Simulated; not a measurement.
# TePt (R-3m): Migdal–Eliashberg transition temperature

Aim: the phonon-mediated transition temperature of TePt (R-3m) at ambient pressure, over a range of μ*. The cell shown first is a relaxed one, from steps not shown here.

Calculated with an electronic-structure code; DFT PBEsol, scalar-relativistic, plane waves, PAW; PAW set soft_1.

**What experiment says.**

“Electronic and topological properties of the van der Waals layered superconductor PtTe” (2022, arxiv:2203.06655) reports for PtTe, by resistivity, magnetic susceptibility, heat capacity (flux-grown crystals): superconducting transition temperature (zero-field Tc from zero resistance, diamagnetic onset and heat …) 0.57 K.

## (1) The cell after earlier relaxation steps

It takes space group R-3m (No. 166, trigonal). The conventional cell has a = 3.961 Å, b = 3.961 Å, c = 19.883 Å, α = 90.00°, β = 90.00°, γ = 120.00°. Nearest to Te lie 3 Pt at 2.60 Å. Nearest to Pt lie 3 Te at 2.60 Å and 3 Pt at 2.71 Å. Farther neighbours and most contacts between anions are not listed.

## (2) Electron–phonon run: q 3×3×3, k 9×9×9, scattering 12×12×12

The run that gives the couplings also evaluates McMillan's and Allen and Dynes's formulas and, where asked, the Eliashberg equations, over a range of μ*.

The input, input.yaml:

```yaml
crystal:
  lattice:
    - [1.9803757045, 1.1433704461, 6.6277701663]
    - [-1.9803757045, 1.1433704461, 6.6277701663]
    - [0.0, -2.2867408921, 6.6277701663]
  atoms:
    - { symbol: Te, position: [0.5983677833, 0.5983677833, 0.5983677833] }
    - { symbol: Te, position: [0.4016322167, 0.4016322167, 0.4016322167] }
    - { symbol: Pt, position: [0.8699280135, 0.8699280135, 0.8699280135] }
    - { symbol: Pt, position: [0.1300719865, 0.1300719865, 0.1300719865] }
kpoints:
  mp_grid: { grid: [9, 9, 9] }
hamiltonian:
  xc: pbesol
  pseudopotentials: { kind: paw, paw: { folder: soft_1 }, xc_functional: pbe }
scf:
  occupations: { method: methfessel_paxton, width: 0.2 }
output:
  eigenvalues: true
phonons:
  method: dfpt
  qmesh: [3, 3, 3]
  temperatures: { t_max: 1000, t_step: 50 }
  qpath:
    path:
      - [[0.0, 0.0, 0.0], [0.5, 0.5, 0.5]]
      - [[0.5, 0.0, 0.0], [0.0, 0.0, 0.0]]
    npoints: 6
  electrical_resistivity:
    mesh: [12, 12, 12]
    temperatures: [20.0, 50.0, 80.0, 100.0, 150.0, 200.0, 273.0, 300.0, 400.0, 500.0, 600.0, 800.0]
  superconductivity: { mesh: [12, 12, 12] }
```

Command:

```sh
$ dft run input.yaml --threads 16 --pin off --max-ram 92160MiB --backend cuda --events-out ev --progress --plain --runs-dir out --max-vram 78GiB
```

Numbers of over 12 decimals in the logs are rounded to 6 here.

The log of the run:

```text
Warning: phonons: the dynamical matrix that this run interpolates holds no multipole term above the dipole-dipole one, and a site of this crystal is no centre of inversion, so its interpolated transverse optical and acoustic branches and sound speeds can stay off near Gamma, and the density of states and the thermodynamics with them. What a run solves at a wave vector of phonons.qpoints, Gamma apart, where the deck admits one, is free of this, and under fd what a larger phonons.supercell samples
Engine: dft, aarch64-unknown-linux-gnu
Pseudopotentials: kind: paw
Pseudopotential: Te, paw, valence charge 16, recommended cutoff 420 eV (normal), soft_1/Te.paw
Pseudopotential: Pt, paw, valence charge 18, recommended cutoff 420 eV (normal), soft_1/Pt.paw
Functional definition: PBEsol
  exchange = pbesol_x
  correlation = pbesol_c
[...]
Crystal: 4 atoms, lattice volume = 90.044 Å³
Basis set: ecut = 420 eV, 1763 PW (Γ), exchange–correlation on 96×96×96 points (8 copies of the dense FFT grid, shifted against one another)
Bands: 41, of which v1, the nominal top of the filled ones, is band 34 counted from 1 (33 counted from 0)
Symmetry: 12 space group operations
k-points: 85 of 729
Non-local potential: Te, projectors of the file, l = 0: 2, l = 1: 2, l = 2: 2, l = 3: 1
Non-local potential: Pt, projectors of the file, l = 0: 3, l = 1: 2, l = 2: 2, l = 3: 1
PAW form: soft (Blöchl's): semilocal exchange-correlation on the pseudo side does not see the compensation charge
PAW frozen core: Te, regenerated for the run's functional, and the local potential with it (the file was generated under x = pbe(κ = 0.804, μ = 0.219515), c = pbe(β = 0.066725))
PAW frozen core: Pt, regenerated for the run's functional, and the local potential with it (the file was generated under x = pbe(κ = 0.804, μ = 0.219515), c = pbe(β = 0.066725))
PAW one-centre angular grid: Te, 590 points (default); XC on 64 Gauss nodes
PAW one-centre angular grid: Pt, 590 points (default); XC on 64 Gauss nodes
Initial density: superposition of atomic densities (chi_scale 0.1, normalization cell, long waves kept (reshape's long-wave potential 0.06 eV rms))
Initial wavefunctions: pseudopotential atomic-orbital guess
[...]
Functional: x = pbesol(κ = 0.804, μ = 0.123457), c = pbesol(β = 0.046)
SCF iter   1: F=—  HF=-38576.784104 eV  |F-HF|=—  |Δ(HF+E_count)|=         —  Δρ=7.92e-2  dr2=7.68e0  ethr=3.10e-3  ⟨swp⟩=8.0  Hψ=15275  notcnv=0
preconditioner: auto → Kerker (q_TF=auto, 2.604 Å⁻¹)  [metal: Δε(μ)=0.022 eV  Ē_g=8.520 eV  σ=0.200 eV  W_gap=0.09  n_scr=28 (ndim 8)  ℏωp=22.1 eV  f_vac=0.009  D(μ)=2.34/eV (n_scr^D=16)]
SCF iter   2: F=—  HF=-38575.636111 eV  |F-HF|=—  |Δ(HF+E_count)|=    1.15e0  S|Δr|=    0.00e0  Δρ=3.80e-2  dr2=1.84e0  ethr=3.10e-3  ⟨swp⟩=2.0  Hψ=5440  notcnv=0  defer=170
[...]
SCF iter  12: F=-38575.324806 eV  HF=-38575.324806 eV  |F-HF|=1.46e-11  |Δ(HF+E_count)|=  1.46e-11  S|Δr|=    0.00e0  Δρ=7.52e-8  dr2=6.85e-12  ethr=1.00e-12  ⟨swp⟩=12.4  Hψ=19542  notcnv=0
SCF 1 converged in 12 iterations: F = -38575.324806 eV  dr2 = 6.85e-12
  greatest PAW one-centre occupation: 1.000 electrons in one spin orbital (limit 2), on the Pt atom at site 3 (counted from 0), in its partial waves of l = 0
[...]
iter 1 solved again at ethr=2.23e-7 eV; its pass at ethr=3.10e-3 eV (dr2=1.51e-4 eV) is discarded
SCF iter   1: F=—  HF=-38575.324282 eV  |F-HF|=—  |Δ(HF+E_count)|=         —  Δρ=6.61e-7  dr2=2.60e-10  ethr=2.23e-7  ⟨swp⟩=3.1  Hψ=23410  notcnv=0
eigensolver tolerance schedule: the retry pair's looser diagonalisation over-reported the residual by 581967.46 of it (diagonalisation noise at an unbounded share of the residual, at the tolerance the schedule requests for it); recorded, not acted on — ethr = c·dr2/N_el stays at c = 1.0e-1
preconditioner: auto → LDOS  [metal: Δε(μ)=0.023 eV  Ē_g=8.775 eV  σ=0.200 eV  W_gap=0.10  n_scr=28 (ndim 8)  ℏωp=22.1 eV  f_vac=0.014  D(μ)=1.78/eV (n_scr^D=8)  β→1.0]
SCF iter   2: F=—  HF=-38575.324806 eV  |F-HF|=—  |Δ(HF+E_count)|=   5.25e-4  S|Δr|=    0.00e0  Δρ=8.05e-7  dr2=5.39e-10  ethr=1.00e-12  ⟨swp⟩=4.0  Hψ=10906  notcnv=0
[...]
SCF 2 converged in 5 iterations: F = -38575.324806 eV  dr2 = 8.65e-12
[...]
SCF 3 converged in 12 iterations: F = -38575.324806 eV  dr2 = 6.80e-12
[...]
SCF converged after 12 iterations
[...]
Hall coefficient in a weak field at 50 K (a third of the trace): 1.583e-10 m³/C (how far it moves between the two finest meshes is not known); by each state's relaxation time: 1.584e-10 m³/C; by a constant relaxation time: 1.459e-10 m³/C
  mean free path at 80 K (of a tensor a third of its trace): 46.4 nm by what each carries, 42.3 by the Fermi surface alone
  Hall coefficient in a weak field at 80 K (a third of the trace): 1.619e-10 m³/C (how far it moves between the two finest meshes is not known); by each state's relaxation time: 1.614e-10 m³/C; by a constant relaxation time: 1.461e-10 m³/C
  mean free path at 100 K (of a tensor a third of its trace): 33.6 nm by what each carries, 30.9 by the Fermi surface alone
  Hall coefficient in a weak field at 100 K (a third of the trace): 1.630e-10 m³/C (how far it moves between the two finest meshes is not known); by each state's relaxation time: 1.623e-10 m³/C; by a constant relaxation time: 1.463e-10 m³/C
  mean free path at 150 K (of a tensor a third of its trace): 20.1 nm by what each carries, 18.7 by the Fermi surface alone
  Hall coefficient in a weak field at 150 K (a third of the trace): 1.647e-10 m³/C (how far it moves between the two finest meshes is not known); by each state's relaxation time: 1.638e-10 m³/C; by a constant relaxation time: 1.468e-10 m³/C
  mean free path at 200 K (of a tensor a third of its trace): 14.5 nm by what each carries, 13.5 by the Fermi surface alone
  Hall coefficient in a weak field at 200 K (a third of the trace): 1.659e-10 m³/C (how far it moves between the two finest meshes is not known); by each state's relaxation time: 1.650e-10 m³/C; by a constant relaxation time: 1.472e-10 m³/C
  mean free path at 273 K (of a tensor a third of its trace): 10.4 nm by what each carries, 9.68 by the Fermi surface alone
  Hall coefficient in a weak field at 273 K (a third of the trace): 1.670e-10 m³/C (how far it moves between the two finest meshes is not known); by each state's relaxation time: 1.661e-10 m³/C; by a constant relaxation time: 1.476e-10 m³/C
  mean free path at 300 K (of a tensor a third of its trace): 9.42 nm by what each carries, 8.77 by the Fermi surface alone
  Hall coefficient in a weak field at 300 K (a third of the trace): 1.673e-10 m³/C (how far it moves between the two finest meshes is not known); by each state's relaxation time: 1.664e-10 m³/C; by a constant relaxation time: 1.477e-10 m³/C
  mean free path at 400 K (of a tensor a third of its trace): 7.00 nm by what each carries, 6.51 by the Fermi surface alone
  Hall coefficient in a weak field at 400 K (a third of the trace): 1.679e-10 m³/C (how far it moves between the two finest meshes is not known); by each state's relaxation time: 1.671e-10 m³/C; by a constant relaxation time: 1.477e-10 m³/C
  mean free path at 500 K (of a tensor a third of its trace): 5.57 nm by what each carries, 5.18 by the Fermi surface alone
  Hall coefficient in a weak field at 500 K (a third of the trace): 1.682e-10 m³/C (how far it moves between the two finest meshes is not known); by each state's relaxation time: 1.675e-10 m³/C; by a constant relaxation time: 1.474e-10 m³/C
  mean free path at 600 K (of a tensor a third of its trace): 4.63 nm by what each carries, 4.30 by the Fermi surface alone
  Hall coefficient in a weak field at 600 K (a third of the trace): 1.682e-10 m³/C (how far it moves between the two finest meshes is not known); by each state's relaxation time: 1.677e-10 m³/C; by a constant relaxation time: 1.470e-10 m³/C
  mean free path at 800 K (of a tensor a third of its trace): 3.47 nm by what each carries, 3.21 by the Fermi surface alone
  Hall coefficient in a weak field at 800 K (a third of the trace): 1.679e-10 m³/C (how far it moves between the two finest meshes is not known); by each state's relaxation time: 1.675e-10 m³/C; by a constant relaxation time: 1.457e-10 m³/C
  the resistivity times a path that all electrons share, by the Fermi surface of the deck's mesh alone (a third of the trace): 1.151e-15 Ω·m²
  not converged in the mesh (λ; λ_tr; the resistivity at 20 K by 16.75 %; the resistivity at 50 K by 18.88 %; the resistivity at 80 K by 18.75 %; the resistivity at 100 K by 18.57 %; the resistivity at 150 K by 18.30 %; the resistivity at 200 K by 18.19 %; the resistivity at 273 K by 18.12 %; the resistivity at 300 K by 18.11 %; the resistivity at 400 K by 18.12 %; the resistivity at 500 K by 18.18 %; the resistivity [...]
  vibrations of 27 cells: unjudged by the run; compare a larger repeat
  the changes of the potential over all sites missed a rigid shift's by 0.00 % (the site terms' by 0.06 %)
  at the force constants' own smearing the fine mesh and the k-points of their solves give squared frequencies that differ by 4.5 % of the larger at the most, at (0, 0, 0.3333)
--- Superconductivity: potentials and phonons of a 3×3×3 supercell ---
           mesh         λ    ħω_log (meV)  μ* declared at (meV)
       12×12×12    0.4412           9.354               12.378
          6×6×6    0.4210           9.353               12.361
          3×3×3    0.4359           9.062               11.798
  λ by the species' shares of the modes' patterns: Te 0.2039, Pt 0.2372
  with the Fermi level up to 22.8 meV (the hardest mode) off, states and modes as they are: density of states 0.9215 to 0.9414 /eV of one spin and cell, λ 0.4378 to 0.4455
  transition temperature on the deck's mesh (K), isotropic and anisotropic, restricted to the Fermi surface (FSR) and over the full bandwidth (FBW), and the last with the density of states resolved in a narrower window:
        μ*   McMillan   Allen–Dynes      iso. FSR      iso. FBW    aniso. FSR    aniso. FBW  narrow window
      0.08      1.091         1.115         0.979         0.979         1.000         1.000          1.000
      0.10      0.762         0.777         0.661         0.661         0.680         0.680          0.680
      0.12      0.500         0.509         0.421         0.421         0.438         0.438          0.438
      0.13      0.393         0.400         0.328         0.328         0.342         0.342          0.342
      0.14      0.302         0.307         0.250         0.250         0.263         0.263          0.263
      0.16      0.164         0.166         0.135         0.135         0.145         0.145          0.145
      0.20      0.029         0.030    none_found    none_found    none_found    none_found     none_found
  none_found: no transition down to 0.1 K
  isotope coefficients −∂ln Tc/∂ln M under μ* = 0.13, the force constants as they are, of the isotropic transitions restricted to the Fermi surface and over the full bandwidth: Te 0.109 and 0.109, Pt 0.170 and 0.170
  gaps at the Fermi level over the full bandwidth under μ* = 0.1, 0.170 K: 0.058 to 0.125 meV
  gaps at the Fermi level over the full bandwidth under μ* = 0.13, 0.086 K: 0.025 to 0.065 meV
  gaps at the Fermi level over the full bandwidth under μ* = 0.16, 0.036 K: 0.009 to 0.028 meV
  not converged in the mesh (λ, the transition temperature): between neighbouring meshes, the two finest first, λ moves by 4.57 % and 3.54 % and the anisotropic transition temperature over the full bandwidth at μ* = 0.13 by 25.81 % and 40.74 %; converged means that the two finest part by at most 2.00 % and 5.00 %
  vibrations of 27 cells: unjudged by the run; compare a larger repeat
  the changes of the potential over all sites missed a rigid shift's by 0.00 % (the site terms' by 0.06 %)
  at the force constants' own smearing the fine mesh and the k-points of their solves give squared frequencies that differ by 4.5 % of the larger at the most, at (0, 0, 0.3333)
```

Run time: 85 s. Hardware: 1 × NVIDIA GB200 with 16 threads of Arm Neoverse V2, shared host; peak memory 5.6 GiB; 9.8 min of CPU time.

The column dr2 measures how far the density is from self-consistency, as an energy; F and HF (Harris–Foulkes) agree once it is small.

This step gave:

| Item | Value |
| --- | --- |
| volume per atom | 22.51 Å³/atom |
| metallic on mesh | yes |
| gap on the k-mesh | 0 eV |
| zero point energy | 0.09148 eV/cell |
| share of imaginary modes in the plain interpolation between solved wavevectors | 0 |
| highest frequency, solved or plainly interpolated | 183.6 cm⁻¹ |
| Debye temperature (second moment) | 246 K |
| resistivity at 300 K | 13.48 μΩ cm, mean of the axes |
| coupling constant λ | 0.4412 |
| density of states at the Fermi level | 0.9305 states/eV a spin and cell |
| log mean phonon energy ħω_log | 9.354 meV |
| transport coupling constant λ_tr | 0.405, 0.405, 0.4583 (xx, yy, zz) |
| Drude plasma energy | 6.716, 6.716, 5.267 eV (xx, yy, zz) |
| resistivity times mean free path | 9.799, 9.799, 14.92 × 10⁻¹⁶ Ω m² (xx, yy, zz) |
| second-moment phonon energy ħω₂ | 12.38 meV |

An empty cell: under 1 mK by a formula, or no transition down to the floor of the Eliashberg search. Transition temperatures:

```tsv
μ*	McMillan Tc (K)	Allen–Dynes Tc (K)	isotropic Fermi-surface Tc (K)	isotropic full bandwidth Tc (K)	anisotropic Fermi-surface Tc (K)	anisotropic full bandwidth Tc (K)	anisotropic narrow window Tc (K)
0.08	1.09	1.11	0.979	0.979	1	1	1
0.1	0.762	0.777	0.661	0.661	0.68	0.68	0.68
0.12	0.5	0.509	0.421	0.421	0.438	0.438	0.438
0.13	0.393	0.4	0.328	0.328	0.342	0.342	0.342
0.14	0.302	0.307	0.25	0.25	0.263	0.263	0.263
0.16	0.164	0.166	0.135	0.135	0.145	0.145	0.145
0.2	0.0292	0.0296	-	-	-	-	-
```

## (3) Electron–phonon run: q 3×3×3, k 12×12×12, scattering 18×18×18

The next rung changes the k mesh of the density and its response; the scattering mesh, which samples the Fermi surface.

input.yaml, as its differences from that of step 2:

```diff
@@ -11,3 +11,3 @@
 kpoints:
-  mp_grid: { grid: [9, 9, 9] }
+  mp_grid: { grid: [12, 12, 12] }
 hamiltonian:
@@ -29,4 +29,4 @@
   electrical_resistivity:
-    mesh: [12, 12, 12]
+    mesh: [18, 18, 18]
     temperatures: [20.0, 50.0, 80.0, 100.0, 150.0, 200.0, 273.0, 300.0, 400.0, 500.0, 600.0, 800.0]
-  superconductivity: { mesh: [12, 12, 12] }
+  superconductivity: { mesh: [18, 18, 18] }
```

The log of the run:

```text
[...]
Crystal: 4 atoms, lattice volume = 90.044 Å³
Basis set: ecut = 420 eV, 1763 PW (Γ), exchange–correlation on 96×96×96 points (8 copies of the dense FFT grid, shifted against one another)
Bands: 41, of which v1, the nominal top of the filled ones, is band 34 counted from 1 (33 counted from 0)
Symmetry: 12 space group operations
k-points: 189 of 1728
[...]
SCF iter   1: F=—  HF=-38576.787456 eV  |F-HF|=—  |Δ(HF+E_count)|=         —  Δρ=7.93e-2  dr2=7.69e0  ethr=3.10e-3  ⟨swp⟩=8.1  Hψ=33932  notcnv=0
[...]
SCF iter   2: F=—  HF=-38575.636970 eV  |F-HF|=—  |Δ(HF+E_count)|=    1.15e0  S|Δr|=    0.00e0  Δρ=3.80e-2  dr2=1.84e0  ethr=3.10e-3  ⟨swp⟩=2.0  Hψ=12057  notcnv=0  defer=378
[...]
SCF iter  12: F=-38575.325602 eV  HF=-38575.325602 eV  |F-HF|=0.00e0  |Δ(HF+E_count)|=  1.46e-11  S|Δr|=    0.00e0  Δρ=8.09e-8  dr2=7.35e-12  ethr=1.00e-12  ⟨swp⟩=12.3  Hψ=43036  notcnv=0
SCF 1 converged in 12 iterations: F = -38575.325602 eV  dr2 = 7.35e-12
[...]
SCF iter   2: F=—  HF=-38575.325602 eV  |F-HF|=—  |Δ(HF+E_count)|=   5.25e-4  S|Δr|=    0.00e0  Δρ=7.63e-7  dr2=4.55e-10  ethr=1.00e-12  ⟨swp⟩=4.0  Hψ=23947  notcnv=0
[...]
SCF 2 converged in 5 iterations: F = -38575.325602 eV  dr2 = 7.99e-12
[...]
SCF 3 converged in 12 iterations: F = -38575.325602 eV  dr2 = 7.31e-12
[...]
SCF converged after 12 iterations
[...]
vibrations of 27 cells: unjudged by the run; compare a larger repeat
[...]
--- Superconductivity: potentials and phonons of a 3×3×3 supercell ---
           mesh         λ    ħω_log (meV)  μ* declared at (meV)
       18×18×18    0.4415           9.383               12.415
          9×9×9    0.4506           9.366               12.387
  λ by the species' shares of the modes' patterns: Te 0.2039, Pt 0.2376
[...]
0.08      1.098         1.122         0.985         0.985         1.007         1.006          1.006
      0.10      0.768         0.783         0.666         0.666         0.685         0.685          0.685
      0.12      0.504         0.513         0.424         0.424         0.441         0.441          0.441
      0.13      0.396         0.403         0.330         0.330         0.345         0.345          0.345
      0.14      0.305         0.310         0.251         0.251         0.265         0.265          0.265
      0.16      0.165         0.168         0.136         0.136         0.146         0.146          0.146
      0.20      0.030         0.030    none_found    none_found    none_found    none_found     none_found
  none_found: no transition down to 0.1 K
[...]
vibrations of 27 cells: unjudged by the run; compare a larger repeat
[...]
```

Elapsed: 2.7 min, on 1 × NVIDIA GB200 with 16 threads; peak memory 6.2 GiB; 27 min of CPU time.

This step gave:

- zero point energy: 0.09146 eV/cell
- highest frequency, solved or plainly interpolated: 183.8 cm⁻¹
- resistivity at 300 K: 13.44 μΩ cm, mean of the axes
- coupling constant λ: 0.4415
- density of states at the Fermi level: 0.9379 states/eV a spin and cell
- log mean phonon energy ħω_log: 9.383 meV
- transport coupling constant λ_tr: 0.4051, 0.4051, 0.4588 (xx, yy, zz)
- Drude plasma energy: 6.767, 6.767, 5.231 eV (xx, yy, zz)
- resistivity times mean free path: 9.665, 9.665, 15.01 × 10⁻¹⁶ Ω m² (xx, yy, zz)
- second-moment phonon energy ħω₂: 12.41 meV

An empty cell: under 1 mK by a formula, or no transition down to the floor of the Eliashberg search. Transition temperatures:

```tsv
μ*	McMillan Tc (K)	Allen–Dynes Tc (K)	isotropic Fermi-surface Tc (K)	isotropic full bandwidth Tc (K)	anisotropic Fermi-surface Tc (K)	anisotropic full bandwidth Tc (K)	anisotropic narrow window Tc (K)
0.08	1.1	1.12	0.985	0.985	1.01	1.01	1.01
0.1	0.768	0.783	0.666	0.666	0.685	0.685	0.685
0.12	0.504	0.513	0.424	0.424	0.441	0.441	0.441
0.13	0.396	0.403	0.33	0.33	0.345	0.345	0.345
0.14	0.305	0.31	0.251	0.251	0.265	0.265	0.265
0.16	0.165	0.168	0.136	0.136	0.146	0.146	0.146
0.2	0.0296	0.03	-	-	-	-	-
```

Between step 2 and this run (k-mesh 12×12×12 and scattering mesh 18×18×18) the value for the log mean phonon energy ħω_log moves from 9.35 meV to 9.38 meV.

(Continued in part 2 of 2.)

[Logs are printed without paths, hosts, clocks, repeated set-up lines and the standing remarks that a program may print on its own settings, such as how far it seeks lower states.]

[Hosts, paths, dates, database ids (printed as entryN), source tags and the programs' standing remarks are cut or masked in the printed files.]
